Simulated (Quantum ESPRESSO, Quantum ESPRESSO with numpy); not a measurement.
# CdBr2: polar coupling, polarons and model mobilities, part 2 of 2

Aim: how strongly do carriers in CdBr2 couple to the lattice, and what mobility can be expected? The cell was relaxed beforehand at this level; its volume lies 3.7 % under that of the starting entry.

Quantum ESPRESSO 7.5; DFT LDA, scalar-relativistic, plane waves, GBRV ultrasoft pseudopotentials.

So far. Step 5 (Zone-centre phonons and dielectric response): The principal values of the ε∞ are 4.05, 4.75 and 4.75. Mean Born charge (rows field, columns displacement), before the sum rule: Cd1 2.37, Br2 -1.19 e. Step 6 (dynmat.x): The highest mode in this list at Γ, 165.4 cm⁻¹, has its largest share on Cd (59 % of the kinetic energy). The strongest infrared line lies at 118 cm⁻¹ (E_u L_3' I), followed by 165 (A_2u L_2' I).

The database entry behind the starting cell has ideal inner coordinates that were not refined, so it need not match the best structure at ambient conditions.

### Step 8. Zone-centre modes with the field of longitudinal waves

File dynmat.in:

```
&INPUT
  fildyn = 'g.dyn'
  asr    = 'simple'
  fileig = 'dynmat.eig'
  q(1)   = 0.0
  q(2)   = 0.0
  q(3)   = 1.0
/
```

Command:

```console
$ dynmat.x -in dynmat.in > dynmat.out
```

The log of the run:

```text
[banner, memory and clock lines left out]
Program DYNMAT v.7.5

     Reading Dynamical Matrix from file g.dyn
     ...Force constants read
     ...epsilon and Z* read

     Polarizability (A^3 units)
     multiply by 0.460630 for Clausius-Mossotti correction
        24.143243    0.000000   -0.000000
        -0.000000   24.143243   -0.000000
        -0.000000   -0.000000   19.634580

     IR activities are in (D/A)^2/amu units

# mode   [cm-1]    [THz]      IR
    1     -0.00   -0.0000    0.0000
    2     -0.00   -0.0000    0.0000
    3      0.00    0.0000    0.0000
[...]
freq (    7) =       3.538740 [THz] =     118.039661 [cm-1]
 (  0.000013   0.000000     0.708947   0.000000    -0.000000   0.000000   )
 ( -0.000009   0.000000    -0.498696   0.000000     0.000000   0.000000   )
 ( -0.000009   0.000000    -0.498696   0.000000     0.000000   0.000000   )
     freq (    8) =       4.509265 [THz] =     150.412893 [cm-1]
[...]
freq (    9) =       5.495136 [THz] =     183.298002 [cm-1]
[...]
( -0.000000   0.000000     0.000000   0.000000     0.498696   0.000000   )
 ( -0.000000   0.000000     0.000000   0.000000     0.498696   0.000000   )
 **************************************************************************
```

Wall time 0.66 s (1 thread of Intel Xeon Platinum 8488C (Sapphire Rapids), shared host); peak memory 0.18 GiB.

### Step 9. Models fed with these numbers

The masses and dielectric data now enter closed formulas: Feynman's polaron for polar coupling, and, with the potentials and the stiffness, relaxation times for acoustic, polar and impurity scattering.

This step: DFT LDA, scalar-relativistic, plane waves, GBRV ultrasoft pseudopotentials (Quantum ESPRESSO with numpy post-processing).

Numbers from this step:

* electron hydrogenic level: 47.2 meV, effective-mass donor or acceptor, conductivity mass and static constant
* electron bohr radius: 18.8 Å

Parabolic valleys; elastic rates added, polar scattering with in-scattering (Rode's ladder). Electrons at 300 K, model:

| n = N_ionised (cm^-3) | mobility (cm²/Vs) | \|S\| (uV/K) | conductivity (S/cm) | power factor (uW/cm K²) |
| --- | --- | --- | --- | --- |
| 1.00e15 | 152 | 899 | 0.0244 | 0.0197 |
| 1.00e16 | 150 | 702 | 0.241 | 0.119 |
| 1.00e17 | 142 | 510 | 2.27 | 0.592 |
| 1.00e18 | 125 | 325 | 20.1 | 2.13 |
| 1.00e19 | 121 | 151 | 193 | 4.39 |
| 1.00e20 | 121 | 43 | 1950 | 3.68 |

Isotropic Froehlich model, one effective LO mode; binding, v, w, mass and radius near 0 K, while the mobility takes v and w at 300 K. Polarons, by row:

| carrier | Froehlich alpha | alpha hw (meV) | Feynman binding energy (meV) | v | w | model mass v²/w² (band masses) | radius (Å) | Hellwarth mobility at 300 K (cm²/Vs) |
| --- | --- | --- | --- | --- | --- | --- | --- | --- |
| electron | 1.17 | 25.6 | 26.1 | 3.08 | 2.79 | 1.22 | 64.5 | 119 |
| hole | 3.52 | 76.8 | 81.4 | 3.5 | 2.4 | 2.12 | 11.7 | 5.66 |

300 K, model. Mobility, electron, mobility against carriers:

| carriers (cm^-3) | mobility, electron, mobility (cm²/Vs) |
| --- | --- |
| 1.0e15 | 152 |
| 1.0e16 | 150 |
| 1.0e17 | 142 |
| 1.0e18 | 125 |
| 1.0e19 | 121 |
| 1.0e20 | 121 |

Models at n = N_ionised = 1e16 cm^-3; no intervalley or optical deformation scattering. Electron mobility against temperature; values in cm²/Vs:

| temperature (K) | Hellwarth polaron | acoustic | polar optical | impurity | total |
| --- | --- | --- | --- | --- | --- |
| 100 | 424 | 1.2e5 | 1130 | 9910 | 841 |
| 150 | 226 | 62600 | 407 | 15400 | 365 |
| 200 | 165 | 40700 | 246 | 21500 | 233 |
| 300 | 119 | 22200 | 154 | 34700 | 150 |
| 400 | 98.5 | 14400 | 123 | 49200 | 121 |
| 500 | 86.6 | 10300 | 107 | 64800 | 105 |
| 700 | 72.4 | 6220 | 88.8 | 98800 | 86.9 |

Models at n = N_ionised = 1e16 cm^-3; no intervalley or optical deformation scattering. The hole mobility, Hellwarth polaron by temperature:

| temperature (K) | hole mobility, Hellwarth polaron (cm²/Vs) |
| --- | --- |
| 100 | 17.3 |
| 150 | 9.5 |
| 200 | 7.27 |
| 300 | 5.66 |
| 400 | 4.97 |
| 500 | 4.56 |
| 700 | 4.04 |

Formulas: α = (e²/4πε₀ħ)(1/ε∞ − 1/ε₀)√(m/2ħω) with the density-of-states mass of one valley; Feynman's variational v and w at temperature (Ōsaka), with Hellwarth's mobility on the conductivity mass; acoustic rate ∝ D² kT g(E)/C; Brooks–Herring impurities; elastic rates added at each energy, and the polar term solved with its in-scattering on Rode's ladder of energies E ± ħω; hydrogenic level 13.6 eV · m/ε₀² on the conductivity mass.

The models took:

| Quantity | Value |
| --- | --- |
| masses from | DFT LDA, scalar-relativistic, plane waves, GBRV ultrasoft pseudopotentials  |
| coupling from | DFT LDA, scalar-relativistic, plane waves, GBRV ultrasoft pseudopotentials  |
| ε∞ | 4.513  |
| ε static | 8.115  |
| LO energy | 21.82 meV, effective (Hellwarth-Biaggio B) |
| longitudinal modulus | 46.1 GPa |
| potential reference | electrostatic potential at the nuclei  |
| electron DOS mass | 0.229 m_e, one valley and band |
| electron conductivity mass | 0.229 m_e |
| electron valleys or bands | 1  |
| electron deformation potential | 2.25 eV (0.5 at least) |
| hole DOS mass | 2.06 m_e, one valley and band |
| hole conductivity mass | 1.01 m_e |
| hole valleys or bands | 6  |

### Step 10. Results

```
electron polaron                           : α = 1.17, binding 26.1 meV, Hellwarth mobility (polar modes) 119 cm²/Vs at 300 K
hole polaron                               : α = 3.52, binding 81.4 meV, Hellwarth mobility (polar modes) 5.66 cm²/Vs at 300 K
electron mobility, model, 300 K, 1e17 cm⁻³ : 142 cm²/Vs
electron hydrogenic level                  : 47.2 meV, effective-mass donor or acceptor, conductivity mass and static constant
electron bohr radius                       : 18.8 Å
```

Both carriers couple with intermediate strength, and form large polarons of raised mass. No relaxation-time mobility is given for the hole: its polar coupling is too strong for a scattering picture. The continuum model cannot tell whether a carrier traps itself on a few atoms, as holes do in many halides and oxides. Two models stand side by side: the polaron model dresses the carrier and counts polar modes alone, while the relaxation-time model keeps the bare mass and adds acoustic and impurity scattering, so their mobilities need not agree. Hellwarth's formula also reads low where kT is well under the phonon energy, by about 3kT/2ħω. For electrons at 300 K and 1e16 cm⁻³ the polar optical scattering limits the model's mobility. The pressure coefficient in the table follows from the strain along each axis, since pressure strains this cell unevenly. The masses differ strongly by direction, which one averaged mobility hides. These are closed-form models on parabolic, isotropic bands, good for trends. They leave out intervalley, optical deformation and piezoelectric scattering, so where polar coupling is weak the mobilities can be several times too high, for holes up to ten times. Semilocal functionals usually give gaps that are too small, and light masses that are too light along with them. Spin–orbit coupling is left out, which can shift and split bands of the heavier elements. Below cubic symmetry pressure strains the axes unequally, so the pressure coefficient is built from the potentials along the axes and differs from −a/B.

[Launcher and loader lines and one remark on files are left out of these logs.]

[Logs are printed without paths, hosts, clocks, repeated set-up lines and the standing remarks that a program may print on its own settings, such as how far it seeks lower states.]

[Hosts, paths, dates, database ids (printed as entryN), source tags and the programs' standing remarks are cut or masked in the printed files.]
